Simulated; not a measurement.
## CuAgO2 (Pmmm): ballistic conductance

Aim: how many channels does CuAgO2 (Pmmm) offer at the Fermi level, and how does that depend on direction?

Program: an electronic-structure code. Level of theory: plane-wave DFT, PBE, PAW files; ballistic transport by layer matching (Landauer), zero bias. Results are calculated unless marked as measured.

### Step 1. The structure

It takes space group Pmmm (No. 47, orthorhombic). Conventional cell: a = 2.816 Å, b = 3.354 Å, c = 5.404 Å, α = 90.00°, β = 90.00°, γ = 90.00°. Cu has 4 O at 1.88 Å nearest. Ag has 4 O at 2.23 Å nearest. Nearest to O lie 2 Cu at 1.88 Å and 2 Ag at 2.23 Å. Farther neighbours and most contacts between anions are not listed.

Coordinates:

```cif
data_structure
_symmetry_space_group_name_H-M 'Pmmm'
_symmetry_Int_Tables_number 47
_cell_length_a 2.8164
_cell_length_b 3.3539
_cell_length_c 5.4042
_cell_angle_alpha 90.000
_cell_angle_beta 90.000
_cell_angle_gamma 90.000
_cell_volume 51.05
loop_
_atom_site_label
_atom_site_type_symbol
_atom_site_symmetry_multiplicity
_atom_site_Wyckoff_symbol
_atom_site_fract_x
_atom_site_fract_y
_atom_site_fract_z
_atom_site_occupancy
Cu1 Cu 1 h 0.50000 0.50000 0.50000 1
Ag1 Ag 1 a 0.00000 0.00000 0.00000 1
O1 O 2 r 0.00000 0.50000 0.27085 1
```

### Step 2. Ground state

A single point of the primitive cell comes first: the pressure and the density of states show where the cell and the Fermi level stand, and the states by energy give velocity sums over the whole Fermi surface.

The input, input.yaml:

```yaml
crystal:
  lattice:
    - [2.81644281, 0.0, 0.0]
    - [0.0, 3.35389257, 0.0]
    - [0.0, 0.0, 5.40417723]
  atoms:
    - { symbol: Cu, position: [0.5, 0.5, 0.5] }
    - { symbol: Ag, position: [0.0, 0.0, 0.0] }
    - { symbol: O, position: [0.0, 0.5, 0.27084978] }
    - { symbol: O, position: [0.0, 0.5, 0.72915022] }
hamiltonian:
  xc: pbe
scf:
  occupations: { method: fermi_dirac, width: 0.1 }
kpoints:
  mp_grid: { grid: [14, 12, 8] }
output:
  states_by_energy: { minimum_broadening: 0.025 }
  dos: { projected: false, e_range: [-8, 6], de: 0.05 }
  forces: true
  stress: true
```

Run with:

```sh
> dft run input.yaml --threads 2 --pin off --max-ram 4096MiB --backend cpu --events-out ev --progress --plain --runs-dir out
```

Numbers of over 12 decimals in the logs are rounded to 6 here.

What it wrote:

```text
Engine: dft, aarch64-unknown-linux-gnu
Pseudopotentials: kind: paw
Pseudopotential: Cu, paw, valence charge 19, recommended cutoff 420 eV (normal), Cu.paw
Pseudopotential: Ag, paw, valence charge 19, recommended cutoff 420 eV (normal), Ag.paw
Pseudopotential: O, paw, valence charge 6, recommended cutoff 420 eV (normal), O.paw
Functional definition: PBE
  parameter kappa = 0.804
  parameter beta = 0.066725
  exchange = pbe_x(kappa = kappa, mu = beta*pi^2/3)
  correlation = pbe_c(beta = beta)
Crystal: 4 atoms, lattice volume = 51.048 Å³
Basis set: ecut = 420 eV, 1017 PW (Γ), exchange–correlation on 40×48×80 points (8 copies of the dense FFT grid, shifted against one another)
Bands: 30, of which v1, the nominal top of the filled ones, is band 25 counted from 1 (24 counted from 0)
Symmetry: 8 space group operations
Space group: Pmmm (ITA 47), of the structure as read, at distance tolerance 3.7e-5 Å
k-points: 280 of 1344
Non-local potential: Cu, projectors of the file, l = 0: 3, l = 1: 2, l = 2: 3, l = 3: 1
Non-local potential: Ag, projectors of the file, l = 0: 3, l = 1: 2, l = 2: 2, l = 3: 1
Non-local potential: O, projectors of the file, l = 0: 2, l = 1: 2, l = 2: 1
PAW form: soft (Blöchl's): semilocal exchange-correlation on the pseudo side does not see the compensation charge
PAW one-centre angular grid: Cu, 590 points (default); XC on 64 Gauss nodes
PAW one-centre angular grid: Ag, 590 points (default); XC on 64 Gauss nodes
PAW one-centre angular grid: O, 110 points (default); XC on 64 Gauss nodes
Initial density: superposition of atomic densities (neutral atoms: chi_scale 0, normalization atom), corrected by the library's trained network
Initial wavefunctions: pseudopotential atomic-orbital guess
Functional: x = pbe(κ = 0.804, μ = 0.219515), c = pbe(β = 0.066725)
SCF iter   1: F=—  HF=-15347.113820 eV  |F-HF|=—  |Δ(HF+E_count)|=         —  Δρ=8.98e-3  dr2=5.00e-2  ethr=1.77e-3  ⟨swp⟩=5.2  Hψ=30335  notcnv=0
preconditioner: auto → LDOS  [metal: Δε(μ)=0.011 eV  Ē_g=11.081 eV  σ=0.100 eV  W_gap=0.03  n_scr=16 (ndim 8)  ℏωp=30.3 eV  f_vac=0.082  D(μ)=1.95/eV (n_scr^D=16)  β→1.0]
SCF iter   2: F=—  HF=-15347.109140 eV  |F-HF|=—  |Δ(HF+E_count)|=   4.68e-3  Δρ=2.77e-3  dr2=2.16e-3  ethr=1.00e-4  ⟨swp⟩=2.0  Hψ=13563  notcnv=0
SCF iter   3: F=—  HF=-15347.109634 eV  |F-HF|=—  |Δ(HF+E_count)|=   4.94e-4  Δρ=1.24e-3  dr2=6.97e-4  ethr=4.31e-6  ⟨swp⟩=2.0  Hψ=13958  notcnv=0
SCF iter   4: F=—  HF=-15347.109381 eV  |F-HF|=—  |Δ(HF+E_count)|=   2.53e-4  Δρ=1.16e-3  dr2=5.42e-4  ethr=1.39e-6  ⟨swp⟩=2.0  Hψ=15290  notcnv=0
SCF iter   5: F=—  HF=-15347.109324 eV  |F-HF|=—  |Δ(HF+E_count)|=   5.79e-5  Δρ=1.40e-4  dr2=6.97e-6  ethr=1.08e-6  ⟨swp⟩=1.9  Hψ=9312  notcnv=0
SCF iter   6: F=—  HF=-15347.109266 eV  |F-HF|=—  |Δ(HF+E_count)|=   5.78e-5  Δρ=4.48e-5  dr2=6.47e-7  ethr=1.39e-8  ⟨swp⟩=2.0  Hψ=12303  notcnv=0
SCF iter   7: F=—  HF=-15347.109266 eV  |F-HF|=—  |Δ(HF+E_count)|=   4.77e-8  Δρ=2.12e-5  dr2=1.49e-7  ethr=2.00e-10  ⟨swp⟩=5.0  Hψ=34465  notcnv=0
SCF iter   8: F=—  HF=-15347.109266 eV  |F-HF|=—  |Δ(HF+E_count)|=   1.99e-8  Δρ=1.84e-5  dr2=1.21e-7  ethr=2.00e-10  ⟨swp⟩=3.0  Hψ=23506  notcnv=0
SCF iter   9: F=-15347.109266 eV  HF=-15347.109266 eV  |F-HF|=1.38e-9  |Δ(HF+E_count)|=   1.24e-8  Δρ=2.36e-6  dr2=1.96e-9  ethr=2.00e-10  ⟨swp⟩=3.5  Hψ=23841  notcnv=0
SCF 1 converged in 9 iterations: F = -15347.109266 eV  dr2 = 1.96e-9
  greatest PAW one-centre occupation: 1.000 electrons in one spin orbital (limit 2), on the Ag atom at site 1 (counted from 0), in its partial waves of l = 0
NSCF: frozen V_eff on 8 k-points
SCF converged after 9 iterations
Free energy (F): -15347.109266 eV
Harris-Foulkes:  -15347.109266 eV  (|F-HF|=1.38e-9)
Internal energy: -15347.044013 eV  (E = F + TS)
E sigma→0 (E₀):  -15347.076639 eV
Entropy (-TS):   -0.065253 eV (-16.313 meV/atom)
Fermi energy:    10.898621 eV
--- Per-component energies (eV) ---
  E_band       = -800.046029
  E_kinetic    = 1170.266147
  E_local      = -8278.662028  (includes V_loc(G=0)·N_el)
  E_nonlocal   = 562.317222
  E_hartree    = 3600.658508
  E_xc         = -419.380265
  E_vxc        = -535.261384  (∫ρ·V_xc dr)
  E_paw        = -5873.272388  (= ΣΔE_a)
  E_vpaw       = -920.024298  (= ΣTr[D̂ρ^β])
  E_aug_tail   = 0.005145  (compensation charges beyond the density's cutoff)
  E_ewald      = -6108.976353
  E_smearing   = -0.065253  (= −TS)
  E_closure    = -0.000000  (closes the sum)
  Σ components = -15347.109266   (vs F -15347.109266, Δ=0.00e0)
--- Forces (eV/Å), atoms counted from 1 ---
  atom   1  Cu     0.00000000     0.00000000     0.00000000
  atom   2  Ag     0.00000000     0.00000000     0.00000000
  atom   3  O      0.00000000     0.00000000    -0.18371918
  atom   4  O      0.00000000     0.00000000     0.18371918
  max |Σ_I F_I| component: 2.78e-17 eV/Å
--- Stress (GPa, compression-positive) ---
        6.716462       0.000000       0.000000
        0.000000       3.437987       0.000000
        0.000000       0.000000       4.975387
  P = ⅓ Tr σ = 5.0433 GPa (50.433 kbar)
--- Band table (eV; the first three rows and the last of 280) ---
  k-point 0: bands = [... 21 lower, 8.1798, 8.4510, 8.7938, 11.3308, 11.8796, 11.8936, 16.4799, 17.8951, ... 1 higher]
  k-point 1: bands = [... 21 lower, 8.3098, 8.3698, 8.7534, 11.2334, 11.8429, 12.1164, 16.0495, 18.4602, ... 1 higher]
  k-point 2: bands = [... 21 lower, 8.6077, 8.6482, 8.7288, 10.9636, 11.7501, 12.6476, 15.3613, 19.5316, ... 1 higher]
  k-point 279: bands = [... 21 lower, 8.9777, 9.3331, 9.7946, 9.8342, 10.7889, 15.1214, 15.6755, 20.8329, ... 1 higher]
```

The job ended after 6.4 min (2 threads of Arm Neoverse V1, shared host; peak memory 0.97 GiB; 12 min of CPU time).

This run has no spin polarisation, although Cu can carry a moment.

This step gave:

| Item | Value |
| --- | --- |
| free energy | -15347.1093 eV |
| energy at zero smearing | -15347.0766 eV |
| Fermi energy | 10.90 eV |
| pressure | 5.043 GPa |

The density of states has structure finer than the step of the table below, so its rows give means over 0.5 eV, whole bins alone (the curve runs from -8 to 4.4 eV). Peaks (eV: height): -5.85: 8.96, -4.80: 5.49, -3.20: 8.85, -2.90: 15.1, -2.35: 8.23, -2.10: 8.03, 4.10: 2.18.

Cut short of the highest computed levels, where the bands run out. Table of density of states by energy, zero at the Fermi level; means over each step:

| energy (eV) | density of states (states/eV a cell) |
| --- | --- |
| -7.5 | 0.257 |
| -7.0 | 1.52 |
| -6.5 | 2.45 |
| -6.0 | 5.40 |
| -5.5 | 4.52 |
| -5.0 | 3.89 |
| -4.5 | 3.07 |
| -4.0 | 4.48 |
| -3.5 | 5.75 |
| -3.0 | 9.52 |
| -2.5 | 6.68 |
| -2.0 | 6.90 |
| -1.5 | 1.51 |
| -1.0 | 1.47 |
| -0.5 | 1.63 |
| 0.0 | 2.01 |
| 0.5 | 2.16 |
| 1.0 | 0.793 |
| 1.5 | 0.0796 |
| 2.0 | 0.156 |
| 2.5 | 0.256 |
| 3.0 | 0.471 |
| 3.5 | 0.890 |
| 4.0 | 1.74 |

The pressure of 5.0 GPa shows that this functional would expand the cell, by an amount that the stiffness sets; the lattice is kept as given.

### Step 3. Current along the normal of (100)

The cell is set up so that its first two vectors span the (100) plane. A perfect crystal passes every channel, so the count of right-moving states at the Fermi level is the result. The mesh across the current, 24×16, is finer than the density's, because channels open and close sharply across the zone. Energies from -0.27 to 0.27 eV in steps of 0.036 eV cover the slope of the Fermi function at 300 K, so the program can form a conductance.

System of this step: CuAgO2. Symmetry: Pmmm, No. 47, orthorhombic system. Conventional cell: a = 2.816 Å, b = 3.354 Å, c = 5.404 Å, α = 90.00°, β = 90.00°, γ = 90.00°. Nearest to Ag lie 4 O at 2.23 Å. Nearest to O lie 2 Cu at 1.88 Å and 2 Ag at 2.23 Å. Cu has 4 O at 1.88 Å nearest. built on the (1 0 0) plane. Farther neighbours and most contacts between anions are not listed.

The input, input.yaml:

```yaml
crystal:
  lattice:
    - [3.35389257, 0.0, 0.0]
    - [0.0, 5.40417723, 0.0]
    - [0.0, 0.0, 2.81644281]
  atoms:
    - { symbol: Ag, position: [0.0, 0.0, 0.0] }
    - { symbol: O, position: [0.5, 0.27084978, 0.0] }
    - { symbol: O, position: [0.5, 0.72915022, 0.0] }
    - { symbol: Cu, position: [0.5, 0.5, 0.5] }
hamiltonian:
  xc: pbe
scf:
  occupations: { method: fermi_dirac, width: 0.1 }
kpoints:
  mp_grid: { grid: [12, 8, 14] }
output:
  transmission:
    leads: [[0, 0]]
    kmesh: [24, 16]
    e_range: [-0.27, 0.27]
    de: 0.036
```

What it wrote:

```text
[...]
Crystal: 4 atoms, lattice volume = 51.048 Å³
Basis set: ecut = 420 eV, 1017 PW (Γ)
Bands: 30, of which v1, the nominal top of the filled ones, is band 25 counted from 1 (24 counted from 0)
Symmetry: 8 space group operations
[...]
k-points: 280 of 1344
[...]
SCF iter   1: F=—  HF=-15347.113849 eV  |F-HF|=—  |Δ(HF+E_count)|=         —  Δρ=8.98e-3  dr2=5.01e-2  ethr=1.77e-3  ⟨swp⟩=5.2  Hψ=30541  notcnv=0
[...]
SCF iter   9: F=-15347.109279 eV  HF=-15347.109279 eV  |F-HF|=1.30e-9  |Δ(HF+E_count)|=   1.11e-8  Δρ=2.31e-6  dr2=1.79e-9  ethr=2.00e-10  ⟨swp⟩=2.0  Hψ=16540  notcnv=0
SCF 1 converged in 9 iterations: F = -15347.109279 eV  dr2 = 1.79e-9
[...]
transmission: 48 of 468 steps passed
transmission: 96 of 468 steps passed
[...]
transmission: 468 of 468 steps passed
SCF converged after 9 iterations
Free energy (F): -15347.109279 eV
[...]
Internal energy: -15347.044026 eV  (E = F + TS)
E sigma→0 (E₀):  -15347.076652 eV
Entropy (-TS):   -0.065253 eV (-16.313 meV/atom)
Fermi energy:    10.898623 eV
[...]
--- Band table (eV; the first three rows and the last of 280) ---
  k-point 0: bands = [... 21 lower, 8.1798, 8.4510, 8.7938, 11.3308, 11.8796, 11.8936, 16.4799, 17.8951, ... 1 higher]
  k-point 1: bands = [... 21 lower, 8.2969, 8.4823, 8.8169, 11.3153, 11.7566, 12.0659, 16.6920, 17.8547, ... 1 higher]
  k-point 2: bands = [... 21 lower, 8.5351, 8.5581, 8.8331, 11.2703, 11.4845, 12.4865, 17.2616, 17.7253, ... 1 higher]
  k-point 279: bands = [... 21 lower, 8.9777, 9.3331, 9.7946, 9.8342, 10.7889, 15.1214, 15.6755, 20.8329, ... 1 higher]
--- Transmission ---
  basis      : 161 plane waves across, 4 finite elements along
  points     : 117, standing for a mesh of 24 x 16
  filling    : by the input's occupations and mesh, since the crystals that have channels conduct as metals do. If one of these is a semiconductor, that mesh has misplaced its level
  energies   : 16 from -0.270000 to 0.270000 eV about the Fermi level, 0.036000 eV apart; the leads are filled to 0.000000 eV, and channels, transmission and decay are at 0.018000 eV
  crystal 0  : Ag1O2Cu1, at the sites [0, 0], period 2.8164 Å: whole cells are its period
    offset         : up to 0.0000 Å between an atom of the period and one for which it stands
    filled         : 5.9 meV under the level at which it is neutral
    channels       : 9.843750e-1 a spin
    conductance    : 4.2173e14 S/m² at 300 K; may be off by some 0.0 % by where its bands' edges are placed, 8.1 % from the k-mesh, 0.3 % from the distance to neutral
    slowest decay  : 0.0468 /Å at (0.2083, 0.0625)
```

The job ended after 5.4 min (2 threads; peak memory 0.47 GiB; 10 min of CPU time).

This step gave:

```
energy at zero smearing                    : -15347.0767 eV
cell area                                  : 18.13 Å²
ballistic conductance of the lead          : 4.22e14 S/m²
estimated errors of the lead's conductance : 0, 8.1, 0.3 % (band edges, k-mesh, distance from neutral)
lead conductance per cell                  : 0.9865 G₀
```

Per spin. Open channels, zone mean, lead against energy, zero at the Fermi level:

| energy (eV) | open channels, zone mean, lead |
| --- | --- |
| -0.270 | 0.760 |
| -0.234 | 0.828 |
| -0.198 | 0.792 |
| -0.162 | 0.805 |
| -0.126 | 0.862 |
| -0.090 | 0.969 |
| -0.054 | 0.990 |
| -0.018 | 0.979 |
| 0.018 | 0.984 |
| 0.054 | 0.969 |
| 0.090 | 1.11 |
| 0.126 | 1.11 |
| 0.162 | 1.09 |
| 0.198 | 1.10 |
| 0.234 | 1.12 |
| 0.270 | 1.14 |

Open channels over k1 and k2. At -0.0180 eV from the Fermi level (the log's summary may quote the solved energy on the other side of it).

Values, 12 rows by 16 columns, each cell a mean:
```
0.75 1.25 1.67 2.00 2.00 2.50 3.00 3.00 3.00 3.00 2.92 2.25 2.00 2.00 1.50 1.00
0.00 0.00 0.33 1.00 1.33 2.00 3.00 3.00 3.00 3.00 2.67 2.00 1.00 1.00 0.00 0.00
0.00 0.00 0.00 0.00 0.17 0.50 1.00 2.00 2.25 1.75 0.67 0.50 0.00 0.00 0.00 0.00
0.00 0.00 0.00 0.00 0.00 0.17 1.25 1.58 1.50 1.67 0.75 0.08 0.00 0.00 0.00 0.00
0.00 0.00 0.00 0.00 0.17 0.83 1.00 0.33 0.00 0.67 1.00 0.67 0.00 0.00 0.00 0.00
0.00 0.00 0.00 0.00 0.33 1.00 1.00 0.33 0.00 0.67 1.00 1.00 0.00 0.00 0.00 0.00
0.00 0.00 0.00 0.00 0.25 0.92 1.00 0.33 0.00 0.67 1.00 0.83 0.00 0.00 0.00 0.00
0.00 0.00 0.00 0.00 0.00 0.33 1.17 1.17 1.00 1.33 0.83 0.17 0.00 0.00 0.00 0.00
0.00 0.00 0.00 0.00 0.00 0.00 0.58 1.75 2.00 1.50 0.17 0.00 0.00 0.00 0.00 0.00
0.00 0.00 0.17 0.50 1.00 2.00 3.00 3.00 3.00 3.00 2.67 2.00 0.50 0.50 0.00 0.00
0.50 0.83 1.33 2.00 2.00 2.33 3.00 3.00 3.00 3.00 2.83 2.17 2.00 2.00 1.00 0.67
1.00 1.17 2.00 2.00 2.00 2.67 3.00 3.00 3.00 3.00 3.00 2.33 2.00 2.00 1.75 1.08
```
Columns: k1 (b1) from -0.5 to 0.458; rows upwards: k2 (b2) from -0.5 to 0.438.

K parallel (0, 0); listed up to 1.5 Å⁻¹. Im kz of the slowest decaying states against energy, zero at the Fermi level:

| energy (eV) | decay 1 (Å⁻¹) | decay 2 (Å⁻¹) | decay 3 (Å⁻¹) | decay 4 (Å⁻¹) |
| --- | --- | --- | --- | --- |
| -0.270 | 0.329 | 0.345 | 0.374 | 0.601 |
| -0.234 | 0.327 | 0.338 | 0.378 | 0.577 |
| -0.198 | 0.324 | 0.331 | 0.382 | 0.551 |
| -0.162 | 0.321 | 0.322 | 0.386 | 0.522 |
| -0.126 | 0.313 | 0.319 | 0.389 | 0.489 |
| -0.090 | 0.303 | 0.316 | 0.393 | 0.453 |
| -0.054 | 0.293 | 0.313 | 0.396 | 0.410 |
| -0.018 | 0.280 | 0.309 | 0.360 | 0.400 |
| 0.018 | 0.267 | 0.298 | 0.306 | 0.403 |
| 0.054 | 0.211 | 0.252 | 0.302 | 0.406 |
| 0.090 | 0.234 | 0.299 | 0.409 | 0.697 |
| 0.126 | 0.214 | 0.295 | 0.412 | 0.703 |
| 0.162 | 0.190 | 0.290 | 0.415 | 0.710 |
| 0.198 | 0.159 | 0.286 | 0.418 | 0.716 |
| 0.234 | 0.115 | 0.281 | 0.421 | 0.722 |
| 0.270 | 0.0109 | 0.277 | 0.424 | 0.728 |

The program's largest error estimate for it is 8.1 %, from the k-mesh.

By hand: G/A = G0 N/A = 7.748×10⁻⁵ S × 0.9865 / 18.13×10⁻²⁰ m² = 0.422×10¹⁵ S/m², with N the thermal mean of the channels per spin.

(Part 1 of 3 ends here.)

[Logs are printed without paths, hosts, clocks, repeated set-up lines and the standing remarks that a program may print on its own settings, such as how far it seeks lower states.]

[Hosts, paths, dates, database ids (printed as entryN), source tags and the programs' standing remarks are cut or masked in the printed files.]
